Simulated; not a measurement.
# InSbSe3 (model structure): what the settings do to the optical spectrum, part 2 of 2

How far do the settings move the optical read-outs of InSbSe3 (model structure)? The structure is a model built here, which may or may not match a known phase.

DFT, PBE, plane-wave PAW, default files, scalar-relativistic, independent-particle optical response without local fields.

So far. Step 4 (Sum at the mesh points, 10×10×1): The static polarisability goes from 13.2 to 13.1 Å and the least direct gap stays at 1.23 eV, in 43 % of the base run's time. Step 5 (Line width, 0.03 eV): The static polarisability stays at 13.2 Å, the least direct gap stays at 1.23 eV, the onset goes from 1.23 to 1.25 eV and the strongest peak stays at 3.09 eV, at about the same cost.

### Step 7. Uniaxial strain, x +2.0 %

Deforming the cell changes overlaps and with them gaps and oscillator strengths.

File input.yaml:

```yaml
crystal:
  lattice:
    - [4.1361174038, -5.8e-09, 0.0]
    - [2.068058707, 3.5117477861, 0.0]
    - [0.0, 0.0, 37.0453050456]
  atoms:
    - { symbol: Sb, position: [0.3333333333, 0.3333333333, 0.2598948098] }
    - { symbol: In, position: [0.6666666667, 0.6666666667, 0.3606115209] }
    - { symbol: Se, position: [0.0, 0.0, 0.3109838436] }
    - { symbol: Se, position: [0.6666666667, 0.6666666667, 0.2182845112] }
    - { symbol: Se, position: [0.3333333333, 0.3333333333, 0.3963757266] }
  periodic: [true, true, false]
kpoints:
  mp_grid: { grid: [8, 8, 1] }
scf:
  occupations: { method: fixed }
hamiltonian:
  xc: pbe
  pseudopotentials: { kind: paw }
output:
  optics:
    e_range: [0, 15]
    de: 0.05
    sigma: 0.05
    nscf_kmesh: { grid: [10, 10, 1] }
    bands: { spectra_wanted_up_to: 15 }
```

Run with:

```bash
> dft run input.yaml --threads 4 --pin off --max-ram 8192MiB --backend cpu --events-out ev --progress --plain --runs-dir out
```

Numbers of over 12 decimals in the logs are rounded to 6 here.

The program printed:

```text
[...]
Crystal: 5 atoms, lattice volume = 538.083 Å³
Basis set: ecut = 420 eV, 10455 PW (Γ)
Bands: 46, of which v1, the nominal top of the filled ones, is band 38 counted from 1 (37 counted from 0)
[...]
k-points: 21 of 64 (time reversal used)
[...]
SCF 1 converged in 14 iterations: F = -28491.453306 eV  dr2 = 1.73e-12
[...]
SCF converged after 14 iterations
Free energy (F): -28491.453306 eV
[...]
Fermi energy:    -5.687131 eV
[...]
(head of the table of spectra)
# eps_inf(xx yy zz) = 5.504749 5.470302 4.219726
# eps_inf_bands = all
# eps_inf_summed_bands(xx yy zz) = 5.481734 5.447322 4.196634
# eps_inf_completed(xx yy zz) = 5.504749 5.470302 4.219726
# k_sum = mesh_cells
# eps2_relative_error = 0.0011
# eps_inf_relative_error = 0.0039
# f_sum_n_eff(xx yy zz) = 31.961466 31.970515 31.910017 of n_electrons = 76.000000
# f_sum_n_eff_momentum_only(xx yy zz) = 26.929413 26.923851 26.864270
# n_bands = 133
# n_bands_set_by = photon_energy
# valid_up_to_ev = 22.027426
# evaluated_top_ev = 71.150000
# all_electron_strengths = true
# band_completion = completed
# lanczos_steps = 6
# wanted_up_to_ev = 15.000000
# change_inside_cells = 0.0006 (estimated)
```

The job ended after 3.2 min (4 threads of Intel Xeon Platinum 8175M at 2.50GHz (Skylake/Cascade Lake), shared host; peak memory 2.7 GiB; 12 min of CPU time).

This step gave:

| Property | Result |
| --- | --- |
| static polarisability along x | 13.28 Å |
| onset (0.5 % absorbance, or the direct gap if higher) | 1.213 eV |
| strongest absorbance peak | 3.038 eV |
| peak absorbance | 38.56 % |
| least direct gap on the mesh | 1.175 eV |
| bands summed | 133 |
| program's estimate of the k-sum error in Im epsilon | 0.11 % |
| electrons in the f-sum | 31.96 |

The atoms keep their fractional positions in the strained cell; they aren't relaxed.

The static polarisability goes from 13.2 to 13.3 Å, the least direct gap goes from 1.23 to 1.17 eV, the onset goes from 1.23 to 1.21 eV and the strongest peak goes from 3.09 to 3.04 eV, at 1.6 times the base run's time.

### Step 8. Biaxial strain, x +2.0 %, y +2.0 %

How does the response follow a deformation of the cell?

input.yaml, as its differences from that of step 7:

```diff
@@ -2,4 +2,4 @@
   lattice:
-    - [4.1361174038, -5.8e-09, 0.0]
-    - [2.068058707, 3.5117477861, 0.0]
+    - [4.1361174038, -5.9e-09, 0.0]
+    - [2.068058707, 3.5819827418, 0.0]
     - [0.0, 0.0, 37.0453050456]
@@ -24,3 +24,3 @@
     sigma: 0.05
-    nscf_kmesh: { grid: [10, 10, 1] }
+    nscf_kmesh: { grid: [12, 12, 1] }
     bands: { spectra_wanted_up_to: 15 }
```

The program printed:

```text
[...]
Crystal: 5 atoms, lattice volume = 548.845 Å³
Basis set: ecut = 420 eV, 10575 PW (Γ)
Bands: 46, of which v1, the nominal top of the filled ones, is band 38 counted from 1 (37 counted from 0)
[...]
k-points: 10 of 64 (time reversal used)
[...]
SCF 1 converged in 14 iterations: F = -28491.424313 eV  dr2 = 2.39e-12
[...]
SCF converged after 14 iterations
Free energy (F): -28491.424313 eV
[...]
Fermi energy:    -5.788549 eV
[...]
(head of the table of spectra)
# eps_inf(xx yy zz) = 5.502572 5.502572 4.230623
# eps_inf_bands = all
# eps_inf_summed_bands(xx yy zz) = 5.479820 5.479820 4.207778
# eps_inf_completed(xx yy zz) = 5.502572 5.502572 4.230623
# k_sum = mesh_cells
# eps2_relative_error = 0.0008
# eps_inf_relative_error = 0.0038
# f_sum_n_eff(xx yy zz) = 31.875556 31.875556 31.817307 of n_electrons = 76.000000
# f_sum_n_eff_momentum_only(xx yy zz) = 26.916256 26.916256 26.835988
# n_bands = 134
# n_bands_set_by = photon_energy
# valid_up_to_ev = 21.973085
# evaluated_top_ev = 71.000000
# all_electron_strengths = true
# band_completion = completed
# lanczos_steps = 6
# wanted_up_to_ev = 15.000000
# change_inside_cells = 0.0005 (estimated)
```

Run time: 2 min. Hardware: 4 threads; peak memory 2.2 GiB; 7.6 min of CPU time.

Numbers from this step:

- static polarisability along x: 13.27 Å
- onset (0.5 % absorbance, or the direct gap if higher): 1.199 eV
- strongest absorbance peak: 2.988 eV
- peak absorbance: 37.70 %
- least direct gap on the mesh: 1.146 eV
- bands summed: 134
- spectra valid up to: 21.97 eV
- program's estimate of the k-sum error in Im epsilon: 0.08 %
- electrons in the f-sum: 31.88

The atoms keep their fractional positions in the strained cell; they aren't relaxed.

The absorbance of the free sheet has structure finer than the step of the table below, so its rows give means over 0.5 eV, whole bins alone (the curve runs from 0 to 15 eV). Peaks (eV: height): base run 1.70: 20.5, 2.45: 21.4, 3.10: 38.3, 3.85: 25.4, 5.40: 17.9, 7.50: 20.7; biaxial strain, x +2.0 %, y +2.0 % 1.70: 20.8, 2.35: 22.1, 3.00: 37.6, 3.75: 24.8, 5.40: 16.4, 5.80: 12.7, 7.75: 17.6.

The runs together. The absorbance of the free sheet by photon energy; means over each step:

```
photon energy (eV)  base run (%)  biaxial strain, x +2.0 %, y +2.0 % (%)
               0.5             0                                       0
               1.0        0.0863                                   0.236
               1.5          11.7                                    12.3
               2.0          14.2                                    13.5
               2.5          16.4                                    17.1
               3.0          26.6                                    29.0
               3.5          22.2                                    21.6
               4.0          17.9                                    15.5
               4.5          15.0                                    12.6
               5.0          9.96                                    8.21
               5.5          12.7                                    10.9
               6.0          10.0                                    9.63
               6.5          10.2                                    9.69
               7.0          13.0                                    12.7
               7.5          16.6                                    15.6
               8.0          14.2                                    13.5
               8.5          11.3                                    10.7
               9.0          9.36                                    8.71
               9.5          8.51                                    8.31
              10.0          7.95                                    7.73
              10.5          6.88                                    6.69
              11.0          6.70                                    6.62
              11.5          6.33                                    6.15
              12.0          5.57                                    5.18
              12.5          5.07                                    4.98
              13.0          4.60                                    4.55
              13.5          4.19                                    4.32
              14.0          3.93                                    3.61
              14.5          3.34                                    3.28
```

The static polarisability goes from 13.2 to 13.3 Å, the least direct gap goes from 1.23 to 1.15 eV, the onset goes from 1.23 to 1.20 eV and the strongest peak goes from 3.09 to 2.99 eV, at about the same cost.

### Step 9. The ladder

Missteps, static runs and runs along another axis are left out of this table.

Times are for 4 threads of Intel Xeon Platinum 8175M at 2.50GHz (Skylake/Cascade Lake), shared host. Results by setting:

```
no.                                                run  least direct gap on the mesh (eV)  static polarisability along x (Å)     time  memory (GiB)
  1                                           spectrum                              1.232                              13.19    2 min           2.2
  2  sum at the mesh points, 10×10×1 (k not converged)                              1.232                              13.12     51 s           2.0
  3                                line width, 0.03 eV                              1.232                              13.19    2 min           2.2
  4                          uniaxial strain, x +2.0 %                              1.175                              13.28  3.2 min           2.7
  5                 biaxial strain, x +2.0 %, y +2.0 %                              1.146                              13.27    2 min           2.2
```

### Step 10. Summary of results

| Property | Result |
| --- | --- |
| static polarisability along x | 13.2 Å |
| onset (0.5 % absorbance, or the direct gap if higher) | 1.23 eV |
| strongest absorbance peak | 3.09 eV |
| peak absorbance | 38.4 % |

In words: The static polarisability changes by under 1 % in “uniaxial strain, x +2.0 %”, “biaxial strain, x +2.0 %, y +2.0 %”, “sum at the mesh points, 10×10×1” and “line width, 0.03 eV”. In the base run the highest peak of the absorbance is 38.4 % of normally incident light, at 3.09 eV (E ∥ x, up to 15 eV). Across the runs of step 9 the least direct gap on the mesh runs from 1.15 eV (biaxial strain, x +2.0 %, y +2.0 %) to 1.23 eV (spectrum), while the wall time spans a factor of 3.8. Excitons and phonon-assisted transitions are missing, and so are local fields; PBE gaps are as a rule too small, which pulls the onset down and the polarisability up. In the base run ε includes the program's bounded estimate of what the bands above those summed add. Spin-orbit coupling is left out although heavy atoms are present. In the base run the cell is 37.0 Å high, and the in-plane polarisability is (ε − 1) times that height over 4π; a run in another cell uses its own height.

[Logs are printed without paths, hosts, clocks, repeated set-up lines and the standing remarks that a program may print on its own settings, such as how far it seeks lower states.]

[Hosts, paths, dates, database ids (printed as entryN), source tags and the programs' standing remarks are cut or masked in the printed files.]
